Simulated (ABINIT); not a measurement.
**CdTe (F-43m): a self-consistent loop beyond G0W0, cycle by cycle**

Wanted: G0W0 and self-consistent gaps of CdTe (F-43m), with the cost of the cycles.

Method: PBE and many-body steps on it, plane waves, in ABINIT 10.8.3.

**What was measured.**

- Gap 1.32 ± 0.02 eV: direct optical gap from Tauc analysis, 2.5 h deposition; UV-vis diffuse reflectance; film (electrodeposited 2.5 h on FTO, nearly stoichiometric) (“Electrodeposition of CdTe Thin Films for Solar Energy Water Splitting”, 2020, pmc:7177234).

- Gap 1.592 eV: near-band-edge L1 bound-exciton energy extrapolated to 0 K (Varshni), slightly below the true gap; temperature-dependent photoluminescence; 0 K; bulk crystal (vertical Bridgman single crystal) (“Photoluminescence characteristics of Cd1-xMnxTe single crystals grown by the vertical Bridgman method”, 2012, pmc:3275455).

- Gap 1.48 ± 0.02 eV: direct optical gap from Tauc analysis, 1.5 h deposition; UV-vis diffuse reflectance; film (electrodeposited 1.5 h on FTO, Te-rich) (“Electrodeposition of CdTe Thin Films for Solar Energy Water Splitting”, 2020, pmc:7177234).

**1. The structure**

Symmetry: F-43m, No. 216, cubic system. The conventional cell has a = 6.480 Å, b = 6.480 Å, c = 6.480 Å, α = 90.00°, β = 90.00°, γ = 90.00°. Cd has 4 Te at 2.81 Å nearest. Nearest to Te lie 4 Cd at 2.81 Å. Farther neighbours and most contacts between anions are not listed.

The cell and positions come from the Crystallography Open Database and are kept as given unless a step says otherwise. Spin-orbit coupling is left out unless a step names it.

**2. Empty states on the mesh, 4×4×4 mesh, 111 bands**

This step: ABINIT 10.8.3; DFT, PBE, plane waves, norm-conserving pseudopotentials.

The sums over transitions need many empty states on a uniform mesh; this step solves for them.

run.abi

```
acell 3*1.0 Angstrom
rprim 
  0.000000000000 3.240000000000 3.240000000000
  3.240000000000 0.000000000000 3.240000000000
  3.240000000000 3.240000000000 0.000000000000
ntypat 2
znucl 48 52
natom 2
typat 1 2
xred 
  0.000000000000 0.000000000000 0.000000000000
  0.250000000000 0.250000000000 0.250000000000
pp_dirpath "pseudos"
pseudos "Cd.upf, Te.upf"
ecut 47
ngkpt 4 4 4
nshiftk 1
shiftk 0 0 0
kptopt 1
chksymbreak 0
iscf -2
irdden 1
istwfk *1
nband 111
nbdbuf 10
tolwfr 1e-09
nstep 60
prtvol 0
indata_prefix "in"
outdata_prefix "out"
tmpdata_prefix "tmp"
```

Started as:

```
$ OMP_NUM_THREADS=1 mpirun -n 4 abinit run.abi > log
```

Numbers of over 12 decimals in the logs are rounded to 6 here.

What it wrote:

```text
.Version 10.8.3 of ABINIT. v10.8.2 released Aug 2026.

 Symmetries : space group F-4 3 m (#216); Bravais cF (face-center cubic)
[... echo of the input left out ...]
== DATASET  1 ==================================================================
-   mpi_nproc: 4, omp_nthreads: 1 (-1 if OMP is not activated)

--- !DatasetInfo
iteration_state: {dtset: 1, }
dimensions: {natom: 2, nkpt: 8, mband: 111, nsppol: 1, nspinor: 1, nspden: 1, mpw: 7120, }
cutoff_energies: {ecut:  47.0, pawecutdg:  -1.0, }
[...]
2.09548    2.09548    2.09548    2.11630    2.11630    2.30688    2.30688    2.33665
   2.33665    2.33665    2.39571    2.42890    2.42890    2.42890    2.46415    2.46415
   2.47029    2.47029    2.47029    2.50940    2.50940    2.50940    2.55923
 prteigrs : prtvol=0 or 1, do not print more k-points.

== END DATASET(S) ==============================================================
================================================================================

 -outvars: echo values of variables after computation  --------
            nband         111
             nkpt           8
          spgroup         216
 [... the other variables as echoed above ...]

 Calculation completed.
```

Run time: 58 s. Hardware: 4 MPI ranks of Arm Neoverse V1, shared host; peak memory 0.42 GiB; 3.8 min of CPU time.

This step gave:

```yaml
gap: 0.7704 eV
k_of_the_valence_top: 0, 0, 0
k_of_the_conduction_bottom: 0, 0, 0
least_direct_gap: 0.7704 eV
k_points_computed: 8
lowest_point_of_the_top_converged_band_above_the_valence_top: 55.8176 eV
```

On this mesh the gap is 0.770 eV.

The density comes from a self-consistent run that is not shown.

**3. Screening, 4×4×4 mesh, 101 bands, screening to 108.8 eV**

The RPA dielectric matrix is built and inverted for each q.

This step: RPA screening on PBE, plane waves, norm-conserving pseudopotentials.

Changes to run.abi since step 2:

```diff
@@ -20,10 +20,11 @@
 chksymbreak 0
-iscf -2
-irdden 1
 istwfk *1
-nband 111
-nbdbuf 10
-tolwfr 1e-09
-nstep 60
-prtvol 0
+occopt 1
+irdwfk 1
+optdriver 3
+nband 101
+ecuteps 4
+inclvkb 2
+awtr 1
+symchi 1
 indata_prefix "in"
```

What it wrote:

```text
.Version 10.8.3 of ABINIT. v10.8.2 released Aug 2026.

 Symmetries : space group F-4 3 m (#216); Bravais cF (face-center cubic)
[... echo of the input left out ...]
== DATASET  1 ==================================================================
-   mpi_nproc: 4, omp_nthreads: 1 (-1 if OMP is not activated)

--- !DatasetInfo
iteration_state: {dtset: 1, }
dimensions: {natom: 2, nkpt: 8, mband: 101, nsppol: 1, nspinor: 1, nspden: 1, mpw: 7120, }
cutoff_energies: {ecut:  47.0, pawecutdg:  -1.0, }
electrons: {nelect:   4.40000000E+01, charge:   0.00000000E+00, occopt:   1.00000000E+00, tsmear:   1.00000000E-02, }

 SCREENING: Calculation of the susceptibility and dielectric matrices

 Based on a program developped by R.W. Godby, V. Olevano, G. Onida, and L. Reining.
 Incorporated in ABINIT by V. Olevano, G.-M. Rignanese, and M. Torrent.
.Using double precision arithmetic ; gwpc =  8

[... cell and pseudopotentials left out ...]
--------------------------------------------------------------------------------

 ==== K-mesh for the wavefunctions ====
 Number of points in the irreducible wedge :     8
[... list of points left out ...]
 Together with 24 symmetry operations and time-reversal symmetry
 yields    64 points in the full Brillouin Zone.

 ==== Q-mesh for the screening function ====
 Number of points in the irreducible wedge :     8
[... list of points left out ...]
 Together with 24 symmetry operations and time-reversal symmetry
 yields    64 points in the full Brillouin Zone.

 setmesh: FFT mesh size selected  =    36x   36x   36
          total number of points  =        46656

 vcoul_init : cutoff-mode = AUXILIARY_FUNCTION
 q-points for optical limit:   1
     1)      0.000010    0.000020    0.000030

- screening: taking advantage of time-reversal symmetry
- Maximum band index for partially occupied states nbvw = 22
- Remaining bands to be divided among processors   nbcw = 79
- Number of bands treated by each node ~19

 Number of electrons calculated from density =   44.0000; Expected =   44.0000
 average of density, n =  0.095850
 r_s =    1.3555
 omega_plasma =   29.8642 [eV]

 calculating chi0 at frequencies [eV] :
  1    0.000000E+00    0.000000E+00
  2    0.000000E+00    2.986422E+01

--------------------------------------------------------------------------------
  q-point number  1        q = ( 0.000000, 0.000000, 0.000000) [r.l.u.]
--------------------------------------------------------------------------------
[... chi0 elements left out ...]
 For q-point:  0.000010 0.000020 0.000030
  dielectric constant =  25.8112
  dielectric constant without local fields =  27.0415

  Average fulfillment of the sum rule on Im[epsilon] for q-point    1 :     52.41  [%]
[... wings left out ...]
  q-point number  2        q = ( 0.250000, 0.000000, 0.000000) [r.l.u.]
--------------------------------------------------------------------------------
[... chi0 elements left out ...]
  Average fulfillment of the sum rule on Im[epsilon] for q-point    2 :     65.06  [%]

 [... 6 further q-points ...]
```

Wall time 80 s (4 MPI ranks); peak memory 1.6 GiB.

This step gave:

* ε∞ with local fields, on this mesh, along the program's q direction: 25.81
* the same without local fields: 27.04
* plasma frequency: 29.86 eV
* plane waves in the screening matrix: 169

Local fields lower ε∞ by 5 %.

**4. G0W0**

The self-energy is evaluated for the states that the input lists, and the levels follow from it, in one-shot runs by the linearised quasiparticle equation.

This step: G0W0 on PBE, plane waves, norm-conserving pseudopotentials.

Changes to run.abi since step 3:

```diff
@@ -23,8 +23,15 @@
 irdwfk 1
-optdriver 3
+optdriver 4
 nband 101
+gwcalctyp 0
+ecutsigx 47
+symsigma 1
+nkptgw 1
+kptgw 
+  0.0000000000 0.0000000000 0.0000000000
+bdgw 
+  20 26
 ecuteps 4
-inclvkb 2
-awtr 1
-symchi 1
+irdscr 1
+ppmodel 1
 indata_prefix "in"
```

What it wrote:

```text
.Version 10.8.3 of ABINIT. v10.8.2 released Aug 2026.

 Symmetries : space group F-4 3 m (#216); Bravais cF (face-center cubic)
[... echo of the input left out ...]
== DATASET  1 ==================================================================
-   mpi_nproc: 4, omp_nthreads: 1 (-1 if OMP is not activated)

--- !DatasetInfo
iteration_state: {dtset: 1, }
dimensions: {natom: 2, nkpt: 8, mband: 101, nsppol: 1, nspinor: 1, nspden: 1, mpw: 7120, }
cutoff_energies: {ecut:  47.0, pawecutdg:  -1.0, }
electrons: {nelect:   4.40000000E+01, charge:   0.00000000E+00, occopt:   1.00000000E+00, tsmear:   1.00000000E-02, }

 SIGMA: Calculation of the GW corrections

 Based on a program developped by R.W. Godby, V. Olevano, G. Onida, and L. Reining.
 Incorporated in ABINIT by V. Olevano, G.-M. Rignanese, and M. Torrent.
.Using double precision arithmetic ; gwpc =  8

[... cell and pseudopotentials left out ...]
--------------------------------------------------------------------------------

 ==== K-mesh for the wavefunctions ====
 Number of points in the irreducible wedge :     8
[... list of points left out ...]
 Together with 24 symmetry operations and time-reversal symmetry
 yields    64 points in the full Brillouin Zone.

 ==== Q-mesh for screening function ====
 Number of points in the irreducible wedge :     8
[... list of points left out ...]
 Together with 24 symmetry operations and time-reversal symmetry
 yields    64 points in the full Brillouin Zone.

 vcoul_init : cutoff-mode = AUXILIARY_FUNCTION
 q-points for optical limit:   1
     1)      0.000010    0.000020    0.000030
 setmesh: FFT mesh size selected  =    54x   54x   54
          total number of points  =       157464

 Number of electrons calculated from density =   44.0000; Expected =   44.0000
 average of density, n =  0.095850
 r_s =    1.3555
 omega_plasma =   29.8642 [eV]

 === KS Band Gaps ===
  >>>> For spin  1
   Minimum direct gap =   0.7703 [eV], located at k-point      :   0.0000  0.0000  0.0000
   Fundamental gap    =   0.7703 [eV], Top of valence bands at :   0.0000  0.0000  0.0000
                                       Bottom of conduction at :   0.0000  0.0000  0.0000
 SIGMA fundamental parameters:
 PLASMON POLE MODEL  1
 number of plane-waves for SigmaX                 7119
 number of plane-waves for SigmaC and W            169
 number of plane-waves for wavefunctions          7119
 number of bands                                   101
 number of independent spin polarizations            1
 number of spinorial components                      1
 number of k-points in IBZ                           8
 number of q-points in IBZ                           8
 number of symmetry operations                      24
 number of k-points in BZ                           64
 number of q-points in BZ                           64
 number of frequencies for dSigma/dE                 9
 frequency step for dSigma/dE [eV]                0.25
 number of omega for Sigma on real axis              0
 max omega for Sigma on real axis  [eV]           0.00
 zcut for avoiding poles [eV]                     0.10

 EPSILON^-1 parameters (SCR file):
 dimension of the eps^-1 matrix on file            169
 dimension of the eps^-1 matrix used               169
 number of plane-waves for wavefunctions          7119
 number of bands                                   101
 number of q-points in IBZ                           8
 number of frequencies                               2
 number of real frequencies                          1
 number of imag frequencies                          1

 matrix elements of self-energy operator (all in [eV])

 Perturbative Calculation

--- !SelfEnergy_ee
iteration_state: {dtset: 1, }
kpoint     : [   0.000,    0.000,    0.000, ]
spin       : 1
KS_gap     :    0.770
QP_gap     :    1.520
Delta_QP_KS:    0.750
data: !SigmaeeData |
     Band     E0 <VxcDFT>   SigX SigC(E0)      Z dSigC/dE  Sig(E)    E-E0       E
       20   5.394 -14.421 -16.441   1.570   0.800  -0.251 -14.781  -0.360   5.033
       21   5.394 -14.421 -16.441   1.570   0.800  -0.251 -14.781  -0.360   5.033
       22   5.394 -14.421 -16.441   1.570   0.800  -0.251 -14.781  -0.360   5.033
       23   6.164 -11.984  -8.100  -3.404   0.812  -0.231 -11.594   0.390   6.554
       24  10.016 -10.133  -5.910  -3.911   0.810  -0.235  -9.881   0.252  10.268
       25  10.016 -10.133  -5.910  -3.911   0.810  -0.235  -9.881   0.252  10.268
       26  10.016 -10.133  -5.910  -3.911   0.810  -0.235  -9.881   0.252  10.268

== END DATASET(S) ==============================================================
================================================================================

 -outvars: echo values of variables after computation  --------
           etotal      0.0000000000E+00
            nband         101
             nkpt           8
          spgroup         216
 [... the other variables as echoed above ...]

 Calculation completed.
```

The job ended after 6.8 s (4 MPI ranks; peak memory 1.1 GiB; 27 s of CPU time).

Numbers from this step:

* G0W0 gap on the points computed: 1.521 eV
* starting gap on the mesh: 0.7704 eV
* k of the valence top: 0, 0, 0
* k of the conduction bottom: 0, 0, 0
* Z at the valence top: 0.8
* Z at the conduction bottom: 0.812
* least direct G0W0 gap on the computed points: 1.521 eV

The gap on the mesh goes from 0.77 eV to 1.52 eV, a correction of +0.75 eV.

**5. QSGW, cycle 1**

This step: QSGW on PBE, plane waves, norm-conserving pseudopotentials.

Changes to run.abi since step 4:

```diff
@@ -25,10 +25,24 @@
 nband 101
-gwcalctyp 0
+gwcalctyp 28
 ecutsigx 47
-symsigma 1
-nkptgw 1
+symsigma 0
+nkptgw 8
 kptgw 
   0.0000000000 0.0000000000 0.0000000000
+  0.2500000000 0.0000000000 0.0000000000
+  0.5000000000 0.0000000000 0.0000000000
+  0.2500000000 0.2500000000 0.0000000000
+  0.5000000000 0.2500000000 0.0000000000
+  -0.2500000000 0.2500000000 0.0000000000
+  0.5000000000 0.5000000000 0.0000000000
+  -0.2500000000 0.5000000000 0.2500000000
 bdgw 
-  20 26
+  15 32
+  15 32
+  15 32
+  15 32
+  15 32
+  15 32
+  15 32
+  15 32
 ecuteps 4
@@ -36,2 +50,3 @@
 ppmodel 1
+rhoqpmix 0.3
 indata_prefix "in"
```

What it wrote:

```text
.Version 10.8.3 of ABINIT. v10.8.2 released Aug 2026.

 Symmetries : space group F-4 3 m (#216); Bravais cF (face-center cubic)
[... echo of the input left out ...]
== DATASET  1 ==================================================================
-   mpi_nproc: 4, omp_nthreads: 1 (-1 if OMP is not activated)

--- !DatasetInfo
iteration_state: {dtset: 1, }
dimensions: {natom: 2, nkpt: 8, mband: 101, nsppol: 1, nspinor: 1, nspden: 1, mpw: 7120, }
cutoff_energies: {ecut:  47.0, pawecutdg:  -1.0, }
electrons: {nelect:   4.40000000E+01, charge:   0.00000000E+00, occopt:   1.00000000E+00, tsmear:   1.00000000E-02, }

 SIGMA: Calculation of the GW corrections

 Based on a program developped by R.W. Godby, V. Olevano, G. Onida, and L. Reining.
 Incorporated in ABINIT by V. Olevano, G.-M. Rignanese, and M. Torrent.
.Using double precision arithmetic ; gwpc =  8

[... cell and pseudopotentials left out ...]
--------------------------------------------------------------------------------

 ==== K-mesh for the wavefunctions ====
 Number of points in the irreducible wedge :     8
[... list of points left out ...]
 Together with 24 symmetry operations and time-reversal symmetry
 yields    64 points in the full Brillouin Zone.

 ==== Q-mesh for screening function ====
 Number of points in the irreducible wedge :     8
[... list of points left out ...]
 Together with 24 symmetry operations and time-reversal symmetry
 yields    64 points in the full Brillouin Zone.

 vcoul_init : cutoff-mode = AUXILIARY_FUNCTION
 q-points for optical limit:   1
     1)      0.000010    0.000020    0.000030
 setmesh: FFT mesh size selected  =    54x   54x   54
          total number of points  =       157464

 Number of electrons calculated from density =   44.0000; Expected =   44.0000
[...]
spin       : 1
KS_gap     :    4.477
QP_gap     :    5.157
Delta_QP_KS:    0.680
data: !SigmaeeData |
     Band     E_DFT   <VxcDFT>   E(N-1)  <Hhartree>   SigX  SigC[E(N-1)]    Z     dSigC/dE  Sig[E(N)]  DeltaE  E(N)_pert E(N)_diago
[...]
--- !SelfEnergy_ee
iteration_state: {dtset: 1, }
kpoint     : [  -0.250,    0.500,    0.250, ]
spin       : 1
KS_gap     :    6.450
QP_gap     :    7.991
Delta_QP_KS:    1.540
data: !SigmaeeData |
     Band     E_DFT   <VxcDFT>   E(N-1)  <Hhartree>   SigX  SigC[E(N-1)]    Z     dSigC/dE  Sig[E(N)]  DeltaE  E(N)_pert E(N)_diago
[...]
31    19.114    -8.208    19.114    27.322    -2.937    -5.182     1.000     0.000    -8.119     0.089    19.203    19.223
       32    20.173    -8.320    20.173    28.493    -2.727    -5.456     1.000     0.000    -8.184     0.136    20.309    20.319

 New Fermi energy :        2.120575E-01 Ha ,    5.770379E+00 eV

 === QP Band Gaps ===
  >>>> For spin  1
   Minimum direct gap =   1.6566 [eV], located at k-point      :   0.0000  0.0000  0.0000
   Fundamental gap    =   1.6566 [eV], Top of valence bands at :   0.0000  0.0000  0.0000
                                       Bottom of conduction at :   0.0000  0.0000  0.0000

 writing QP data on file : out_QPS

 Convergence of QP corrections
 >>>>> For spin  1 <<<<<
.  kptgw no:  1; Maximum DeltaE = (   0.000   0.000) for band index:  5
.  kptgw no:  2; Maximum DeltaE = (  -0.451  -0.000) for band index:  4
.  kptgw no:  3; Maximum DeltaE = (  -0.520  -0.000) for band index:  4
[...]
.  kptgw no:  7; Maximum DeltaE = (  -1.302  -0.000) for band index:  1
.  kptgw no:  8; Maximum DeltaE = (  -0.749   0.000) for band index:  3

== END DATASET(S) ==============================================================
================================================================================

 -outvars: echo values of variables after computation  --------
           etotal      0.0000000000E+00
            nband         101
             nkpt           8
          spgroup         216
 [... the other variables as echoed above ...]

 Calculation completed.
```

Elapsed: 6.2 min, on 4 MPI ranks; peak memory 2.6 GiB.

Numbers from this step:

```yaml
quasiparticle_gap_on_the_mesh: 1.657 eV
gap_of_the_density_functional_on_the_mesh: 0.7704 eV
k_of_the_valence_top: 0, 0, 0
k_of_the_conduction_bottom: 0, 0, 0
z_at_the_valence_top: 1
z_at_the_conduction_bottom: 1
least_direct_quasiparticle_gap_on_the_computed_points: 1.657 eV
```

Against G0W0 in ABINIT (4×4×4 mesh, 101 bands, screening to 108.8 eV, Godby-Needs plasmon pole), the gap moves by +0.136 eV.

(Continued in part 2 of 3.)

[Paths, hosts, dates, memory and timing lines, banners, echoed tables and standing remarks are left out of the program output.]

[Logs are printed without paths, hosts, clocks, repeated set-up lines and the standing remarks that a program may print on its own settings, such as how far it seeks lower states.]

[Runs of the session that timed out or met a known fault of the program may be left out.]

[Hosts, paths, dates, database ids (printed as entryN), source tags and the programs' standing remarks are cut or masked in the printed files.]

[G0W0 gaps are taken among the corrected bands and points alone; a level outside them can change the order at an edge.]

[Where the unnamed code stands beside ABINIT at settings called matched, ABINIT's density can come from a denser mesh and the files from another edition; pairs whose starting gaps differed by over 0.03 eV were left out, so agreement reads better than it is.]
